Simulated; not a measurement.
# The substitutional impurity In_Si in SiO2 (P3_221) at charge 0, part 2 of 2

Aim: the structure, spin and electronic states of In_Si in SiO2 (P3_221) with charge 0. The model is a cell of 72 host atoms with 1 Si taken out and 1 In put in.

Plane-wave PAW DFT, PBEsol; relaxation and single points of a defect supercell.

So far: Set-up; Relaxing the atoms, PBEsol.

### 2. Relaxing the atoms, PBEsol (continued)

Level of this step: plane-wave PAW DFT, PBEsol; relaxation of all atoms of a defect supercell.

Step by step:

```csv
step,energy less that of the first step (eV),largest force component (eV/Å)
1,0.0000,22.2227
2,-9.8565,6.7577
3,-13.3395,2.1662
4,-14.1804,0.6851
5,-14.3563,0.1864
6,-14.3934,0.1250
7,-14.3965,0.0415
8,-14.3970,0.0156
```

The atoms that moved most (Å, from the sites as typed, ahead of the random displacement, the mean shift of all atoms taken out):

```csv
atom,dx,dy,dz,length
O5,-0.090,0.530,0.022,0.538
O17,0.504,0.166,-0.036,0.532
O15,0.086,-0.150,0.373,0.411
O7,-0.185,-0.015,-0.352,0.398
O51,0.279,-0.068,0.150,0.324
O25,-0.198,0.200,-0.146,0.317
O27,-0.181,0.089,-0.136,0.243
Si46,0.232,-0.025,0.045,0.238
```

The largest force component ends at 0.0156 eV/Å, within the tolerance of 0.02 eV/Å. The energy fell by 14.40 eV, counted from the randomly displaced start.

Neighbours of In11 at the end:

```csv
atom,distance (Å)
O5,1.995
O17,2.000
O7,2.007
O15,2.008
Si10,3.222
Si3,3.227
Si21,3.234
Si46,3.247
```

### 3. Levels and charges at this geometry

The relaxed structure is kept and the sampling changed to a 2×2×2 shifted mesh. This run also reports how far each state near the gap is spread, and the spin density at the nuclei.

The sampling is now a 2×2×2 shifted mesh.

File q0_M1.point/input.yaml:

```yaml
crystal:
  checkpoint: "../q0_M1.relax.run"
  host: checkpoint
basis:
  ecutwfc: 420
  xc_grid: 2
hamiltonian:
  xc: pbesol
kpoints:
  mp_grid: { grid: [2, 2, 2], shift: [0.5, 0.5, 0.5] }
magnetization:
  spin_polarized: true
  initial_magnetization: 1
  spin_locking: { lock_magnetization: hard }
scf:
  occupations: { method: fermi_dirac, width: 0.01 }
  max_iter: 60
output:
  forces: true
  eigenvalues: true
  charged_corrections:
    epsilon: [2.49, 2.49, 2.52]
    static_epsilon: [4.62, 4.62, 4.85]
    defect_position: [0.265601, 0.265601, 0.5]
  eigenstates: { localisation: true }
  populations: true
  efg: {}
  band_densities: [{ bands: [v1, v1] }, { bands: [c1, c1] }]
  write_density: true
  write_potential: true
  volumetric_format: npy
  elf: true
checkpoint:
  read: "../q0_M1.relax.run"
  write: "../q0_M1.point.run"
  compress: false
  write_wavefunctions: false
  write_every: 100000
```

Started as:

```console
$ dft run input.yaml --threads 8 --pin off --max-ram 22609MiB --backend cpu --events-out ev --progress --plain --runs-dir out
```

Numbers of over 12 decimals in the logs are rounded to 6 here.

What it wrote:

```text
[...]
crystal.checkpoint: the structure is that of <dir>, a `relax` run, at its step 8: its result, under pbesol at a charge of 0 e; 72 atoms read, 0 with a starting moment; crystal.structure_sha256 for this input is
In: output.efg is read without spin–orbit coupling, which moves field gradients at and beside such atoms by some per cent and up to a factor of two; PAW files take it under magnetization.noncollinear and magnetization.spin_orbit
[...]
Crystal: 72 atoms, lattice volume = 922.944 Å³
Basis set: ecut = 420 eV, 18049 PW (Γ), exchange–correlation on 144×144×150 points (8 copies of the dense FFT grid, shifted against one another)
Bands: 269, of which v1, the nominal top of the filled ones, is band 197 counted from 1 (196 counted from 0)
Symmetry: 1 space group operations
[...]
k-points: 4 of 8 (time reversal used)
[...]
Stability of the state it starts from, as read at its close in the collinear treatment: not read negative (Ritz values of 1 − χ₀K, real part plus size of imaginary part, from 0.75 to 0.77, by its mixing steps under no symmetry); [...]
Starting moments: Σ|m| = 1 μB on 72 of 72 sites; this step starts from the density that it was given
[...]
iter 1 solved again at ethr=1.61e-5 eV; its pass at ethr=3.10e-3 eV (dr2=6.34e-2 eV) is discarded
SCF iter   1: F=—  HF=-46815.124121 eV  |F-HF|=—  |Δ(HF+E_count)|=         —  Δρ=2.22e-3 (↑5.57e-5 ↓2.22e-3)  dr2=6.21e-2  dr2_m=1.04e-2  M=1.000 μB ∫|m|=1.097 μB  β_m=0.30  ethr=1.61e-5  ⟨swp⟩=5.0  Hψ=15359  notcnv=0
[...]
spin=Collinear: Kerker preconditioning applied to the charge; magnetization (m = ρ↑ − ρ↓) channel mixes plain (no charge-response kernel on spin).
SCF iter   2: F=—  HF=-46815.130733 eV  |F-HF|=—  |Δ(HF+E_count)|=   6.61e-3  Δρ=5.28e-3 (↑3.32e-4 ↓5.28e-3)  dr2=3.86e-1  dr2_m=5.49e-2  M=1.000 μB ∫|m|=1.106 μB  β_m=0.14  ethr=1.58e-5  ⟨swp⟩=2.0  Hψ=3347  notcnv=0  recentre
[...]
SCF iter  24: F=-46815.121693 eV  HF=-46815.121693 eV  |F-HF|=3.24e-9  |Δ(HF+E_count)|=  2.33e-10  Δρ=3.08e-7 (↑1.36e-7 ↓3.08e-7)  dr2=4.64e-9  dr2_m=1.38e-10  M=1.000 μB ∫|m|=1.093 μB  ethr=3.64e-12  ⟨swp⟩=6.0  Hψ=9160  notcnv=0
SCF 1 converged in 24 iterations: F = -46815.121693 eV  dr2 = 4.64e-9
[...]
SCF converged after 24 iterations
[...]
Magnetization: 1.0000 μB (197.0000 up, 196.0000 down)
Absolute magnetization: 1.0930 μB (∫|ρ↑−ρ↓|, with the PAW one-centre terms)
[...]
Per-site moments (μB) at R_I (Å): [(-8.636242236257636e-5, 0.667862), (-0.000149969, 0.669039), (-0.000726589, 0.662327), [... 69 left out ...]
Free energy (F): -46815.121693 eV
[...]
Internal energy: -46815.110725 eV  (E = F + TS)
E sigma→0 (E₀):  -46815.116209 eV
Entropy (-TS):   -0.010968 eV (-0.152 meV/atom)
Fermi energy:    2.637905 (↑ 5.203488, ↓ 2.637905) eV
[...]
--- Forces (eV/Å), atoms counted from 1 ---
  atom   1  Si     0.01450228    -0.01070970     0.01027298
  atom   2  Si     0.02471533    -0.02105547    -0.01236666
  atom   3  Si     0.02357882    -0.03508285     0.01024277
  [... 1 atom left out ...]
  atom   5  O     -0.01427181    -0.00406207    -0.01949144
  [... 1 atom left out ...]
  atom   7  O     -0.01624862    -0.01282279    -0.03089592
  [... 2 atoms left out ...]
  atom  10  Si     0.01110002    -0.00907226    -0.03403071
  atom  11  In     0.06819727     0.02908509     0.03386527
  [... 3 atoms left out ...]
  atom  15  O     -0.04470831    -0.01763826     0.02088875
  [... 1 atom left out ...]
  atom  17  O     -0.01573883    -0.01139123     0.02654843
  [... 3 atoms left out ...]
  atom  21  Si    -0.01948950     0.02604361     0.03742457
  [... 24 atoms left out ...]
  atom  46  Si    -0.02581370     0.00984580    -0.04954221
  [... 6 atoms left out ...]
  atom  53  O     -0.00557245     0.00751293    -0.01166687
  [... 19 atoms left out ...]
  max |Σ_I F_I| component: 1.51e-5 eV/Å
--- PAW observables at the nuclei: V_zz in 10²¹ V/m², potentials from the cell's mean, atoms counted from 1 ---
  [... 4 lines on atoms farther from the defect left out ...]
  atom   3  Si V_zz =    -1.689641   η = 0.2942   by run symmetry: allowed
            electrostatic potential = -1355.423226 V   contact ρ = 12752.725608 e/Å³   contact ρ_s (e/Å³): all electrons -0.056635, valence -0.057057
  [... 2 lines on atoms farther from the defect left out ...]
  atom   5  O  V_zz =    +5.256792   η = 0.2486   by run symmetry: allowed
[...]
atom   7  O  V_zz =    +6.174348   η = 0.5559   by run symmetry: allowed
[...]
atom  10  Si V_zz =    -1.660323   η = 0.3047   by run symmetry: allowed
[...]
atom  11  In V_zz =    +2.733874   η = 0.8679   by run symmetry: allowed
[...]
atom  15  O  V_zz =    +6.072250   η = 0.5694   by run symmetry: allowed
[...]
atom  17  O  V_zz =    +5.180047   η = 0.3370   by run symmetry: allowed
[...]
atom  21  Si V_zz =    -1.572150   η = 0.4595   by run symmetry: allowed
[...]
atom  46  Si V_zz =    -1.549602   η = 0.5173   by run symmetry: allowed
[...]
atom  53  O  V_zz =    +8.586223   η = 0.1890   by run symmetry: allowed
[...]
--- Band table (eV; the first three rows and the last of 8) ---
[...]
[... further k-points left out ...]
--- Löwdin populations: 72 sites ---
  site symbol       q [e]    m [muB]
     0     Si      2.2322    -0.0009
     1     Si      2.2324    -0.0013
     2     Si      2.2624    -0.0061
  [... 1 atom left out ...]
     4      O      6.7193     0.1586
  [... 1 atom left out ...]
     6      O      6.7188     0.1584
  [... 2 atoms left out ...]
     9     Si      2.2629    -0.0061
    10     In     11.7107    -0.0135
  [... 3 atoms left out ...]
    14      O      6.7173     0.1608
  [... 1 atom left out ...]
    16      O      6.7172     0.1658
  [... 3 atoms left out ...]
    20     Si      2.2621    -0.0072
  [... 24 atoms left out ...]
    45     Si      2.2619    -0.0074
  [... 6 atoms left out ...]
    52      O      6.7606     0.0236
  [... 19 atoms left out ...]
  spilling = 0.013102 (of n_electrons = 393.000000)
--- Band densities, each state counted as filled ---
  window                                       electrons  max residual (eV)  cut levels
  bands: [v1, v1]                    1.000000 + 1.000000             2.5e-8           0
  bands: [c1, c1]                    1.000000 + 1.000000             3.2e-5           0
```

It took 3 min on 8 threads of Arm Neoverse V2, shared host; peak memory 8.2 GiB.

The column dr2 measures how far the density is from self-consistency, as an energy; F and HF (Harris–Foulkes) agree once it is small.

Under PBEsol at a 2×2×2 shifted mesh the largest force component on this structure is 0.07 eV/Å.

From eigenstates.tsv, first k-point; energies on the run's zero. The participation number counts the atoms that a state is spread over, of 72; bands count from 0.

```csv
spin,band,energy (eV),occupation,participation,largest share on,share
down,190,2.317,1.00,38.3,O17,0.04
down,191,2.345,1.00,35.3,O59,0.06
down,192,2.363,1.00,37.2,O61,0.06
down,193,2.550,1.00,9.6,O7,0.22
down,194,2.591,0.99,8.7,O17,0.27
down,195,2.621,0.85,7.6,O5,0.30
down,196,2.652,0.19,10.2,O17,0.20
down,197,8.126,0.00,7.9,In11,0.29
down,198,9.175,0.00,60.1,In11,0.04
down,199,9.635,0.00,58.0,O25,0.03
down,200,9.760,0.00,50.0,O8,0.04
up,191,2.314,1.00,35.9,O59,0.06
up,192,2.332,1.00,28.6,O71,0.08
up,193,2.376,1.00,31.1,O17,0.08
up,194,2.405,1.00,17.9,O7,0.15
up,195,2.429,1.00,22.9,O17,0.10
up,196,2.467,1.00,22.6,O15,0.10
up,197,8.069,0.00,7.7,In11,0.30
up,198,9.163,0.00,60.7,In11,0.03
up,199,9.624,0.00,57.9,O25,0.03
up,200,9.748,0.00,50.0,O8,0.04
up,201,10.055,0.00,52.5,O62,0.04
```

Löwdin populations of the atoms near the centre, and their excess over far atoms of the same element, which can also hold differences between inequivalent host sites (the log counts sites from 0):

```csv
atom,distance from the centre (Å),electrons,excess
In11,0.17,11.711,-
O15,1.91,6.717,-0.053
O7,1.91,6.719,-0.051
O17,2.10,6.717,-0.053
O5,2.11,6.719,-0.051
Si10,3.14,2.263,0.028
Si3,3.14,2.262,0.028
Si46,3.29,2.262,0.027
```

The largest moments in the atoms' spheres: O17 0.11, O15 0.11, O7 0.11, O5 0.11, O49 0.03, O27 0.03 μB.

Contact couplings A = (2/3) μ0 ge μB gN μN ρs / (2S h), for each element's most abundant magnetic isotope:

```csv
atom,isotope,distance from the centre (Å),contact spin density (e/Å³),A (MHz)
In11,115In,0.17,-1.12,-162.9
Si46,29Si,3.29,-0.0732,9.6
Si21,29Si,3.30,-0.0707,9.3
Si10,29Si,3.14,-0.0574,7.6
Si3,29Si,3.14,-0.0566,7.5
O17,17O,2.10,0.0402,-3.6
O5,17O,2.11,0.0380,-3.4
O15,17O,1.91,0.0318,-2.9
O7,17O,1.91,0.0300,-2.7
Si66,29Si,5.51,-0.0165,2.2
```

Spin density in the ac plane at fractional y = 0.265, through the centre, with atoms of Si and O and In within 0.45 Å of it.

Ten even steps from '_' (0.00 e/Å³) to '@' (0.16 e/Å³), each cell a mean:
```
________________________________________________________
________________________________________________________
________________________________________________________
________________________________________________________
________________________________________________________
________________________________________________________
________________________________________________________
________..::..__________________________________________
________....____________________________________________
________________________________________________________
________________________--@@++..____________________::..
________________________::**--______________________....
________________________________________________________
________________________________________________________
________________________________________________________
________________________________________________________
________________________________________________________
________________________________________________________
________________________________________________________
________________________________________________________
________________________________________________________
________________________________________________________
________________________________________________________
________________________________________________________
```
Columns run along a (9.9 Å), rows up along c (10.9 Å). Atoms in or near the plane, at fractional coordinates: Si at (0.01, 0.17), Si at (0.27, 0.00), O at (0.14, 0.11), O at (0.43, 0.06), Si at (0.00, 0.68), In at (0.28, 0.50), O at (0.49, 0.56), Si at (0.50, 0.17), Si at (0.77, 0.00), O at (0.93, 0.06), Si at (0.52, 0.67), Si at (0.78, 0.50), O at (0.94, 0.56).

Valence density in the ac plane at fractional y = 0.265, through the centre, with atoms of Si and O and In within 0.45 Å of it. It is the smooth field of the valence electrons, not physical close to the nuclei.

Values in units of 1e0 e/Å³, 13 rows by 16 columns, each cell a mean:
```
0.0 0.0 0.1 0.2 0.3 0.3 0.2 0.1 0.0 0.0 0.1 0.2 0.3 0.2 0.2 0.1
0.1 0.1 0.0 0.1 0.3 0.2 0.0 0.0 0.1 0.1 0.1 0.1 0.2 0.1 0.0 0.1
0.6 0.3 0.1 0.0 0.0 0.0 0.0 0.2 0.7 0.5 0.1 0.0 0.0 0.0 0.1 0.3
0.5 0.4 0.3 0.2 0.0 0.0 0.1 0.2 0.5 0.5 0.2 0.1 0.0 0.0 0.1 0.3
0.3 0.5 1.1 0.8 0.2 0.1 0.2 0.6 0.4 0.4 1.0 1.3 0.3 0.1 0.5 0.8
0.6 0.2 0.4 1.0 2.2 0.9 0.9 2.9 1.3 0.3 0.6 1.0 0.4 0.6 3.4 4.0
0.2 0.0 0.2 2.6 8.0 2.9 0.5 0.9 0.4 0.1 0.1 0.3 0.2 0.4 1.1 1.1
0.0 0.0 0.1 0.4 1.1 0.5 0.1 0.1 0.0 0.0 0.1 0.2 0.3 0.2 0.1 0.0
0.2 0.1 0.1 0.1 0.1 0.1 0.0 0.2 0.4 0.2 0.1 0.1 0.1 0.1 0.0 0.1
0.6 0.3 0.1 0.0 0.0 0.0 0.1 0.4 0.9 0.5 0.1 0.0 0.0 0.0 0.1 0.3
0.2 0.4 0.6 0.4 0.1 0.1 0.2 0.3 0.3 0.4 0.6 0.3 0.1 0.1 0.2 0.3
0.4 0.8 2.7 1.8 0.3 0.5 2.2 1.7 0.4 0.7 2.0 1.3 0.3 0.6 2.5 2.0
0.2 0.2 0.6 0.7 0.2 0.8 2.7 1.7 0.2 0.2 0.5 0.5 0.2 0.9 3.2 2.0
```
Columns run along a (9.9 Å), rows up along c (10.9 Å). Atoms in or near the plane, at fractional coordinates: Si at (0.01, 0.17), Si at (0.27, 0.00), O at (0.14, 0.11), O at (0.43, 0.06), Si at (0.00, 0.68), In at (0.28, 0.50), O at (0.49, 0.56), Si at (0.50, 0.17), Si at (0.77, 0.00), O at (0.93, 0.06), Si at (0.52, 0.67), Si at (0.78, 0.50), O at (0.94, 0.56).

ELF in the ac plane at fractional y = 0.265, through the centre, with atoms of Si and O and In within 0.45 Å of it. It is the smooth field of the valence electrons, not physical close to the nuclei.

Ten even steps from '0' (0.01) to '9' (0.83), each cell a mean:
```
1000111112455410001111124665
0000012343100000000122321000
2100002454100022100012320001
7631001233000377620001110025
8862000010001589851000000037
9852000000001489851000000137
6533454200001256532232000124
1147898510012211147886101231
4268998410257852279997214788
8336774211379996358998348989
8312321112389896225774169869
8300121001259996102321249999
4100121002225652001211114677
0000012222100000000122321111
0100011221000012100012321000
4420013431001577520001210002
6752002320003799841000000014
7762000000003799740000000025
4532221000012466421210000113
1136786200233111357762002331
2279999512689622799984136897
6379899526999953699995279899
6147998328988961368972299779
5013552216999940024422269999
```
Columns run along a (9.9 Å), rows up along c (10.9 Å). Atoms in or near the plane, at fractional coordinates: Si at (0.01, 0.17), Si at (0.27, 0.00), O at (0.14, 0.11), O at (0.43, 0.06), Si at (0.00, 0.68), In at (0.28, 0.50), O at (0.49, 0.56), Si at (0.50, 0.17), Si at (0.77, 0.00), O at (0.93, 0.06), Si at (0.52, 0.67), Si at (0.78, 0.50), O at (0.94, 0.56).

From the caveats of place-levels on the PBEsol run of this state at a 2×2×2 shifted mesh, each cut to its opening words:

- charge 0 (1 μB): its displacements don't fall off away from the defect: farther atoms stand 0.089 Å off the host's places

### 4. Summary of results

| Item | Value |
| --- | --- |
| charge | 0 |
| total moment | 1.00 μB, locked in the input |
| energy gained in the first finished relaxation of this state as set up | 14.40 eV, from the randomly displaced start |
| largest displacement from the ideal sites | 0.54 Å |
| neighbours of In11 | O 1.99, O 2.00, O 2.01, O 2.01, Si 3.22, Si 3.23, Si 3.23, Si 3.25 Å |
| move of In11 off its site | 0.18 Å |
| states at the filling edge | filled in part |
| largest moment in an atom's sphere | 0.11 μB on O17; 3 others come within a tenth of that |

What this shows: At charge 0 the cell relaxes by 14.40 eV from its start (a figure that depends in part on that start) in its first finished relaxation; after the last one (PBEsol) atoms stand up to 0.54 Å from the ideal sites. place-levels (PBEsol) holds charge 0 at 1 μB, and puts (0/−1) at 0.70 eV above the valence top, with a gap of 5.72 eV. The energy fell by 14.397 eV from the randomly displaced start; against the sites as typed, O5 ends farthest off, by 0.54 Å, once the mean shift is taken out. Under PBEsol at a 2×2×2 shifted mesh, some levels at the filling edge are filled in part, under a smearing of 0.01 eV. What this leaves open: PBEsol makes the gap too small and tends to spread out bound carriers; spin–orbit coupling, which can matter with heavy atoms, is left out.

[Logs are printed without paths, hosts, clocks, repeated set-up lines and the standing remarks that a program may print on its own settings, such as how far it seeks lower states.]

[Hosts, paths, dates, database ids (printed as entryN), source tags and the programs' standing remarks are cut or masked in the printed files.]

[A defect's name tells the site on which it was built; relaxed atoms can leave that site.]

[For some hosts the program warned that the k-mesh of the response run may be too coarse for force constants and the static dielectric constant; such warnings are not shown here.]
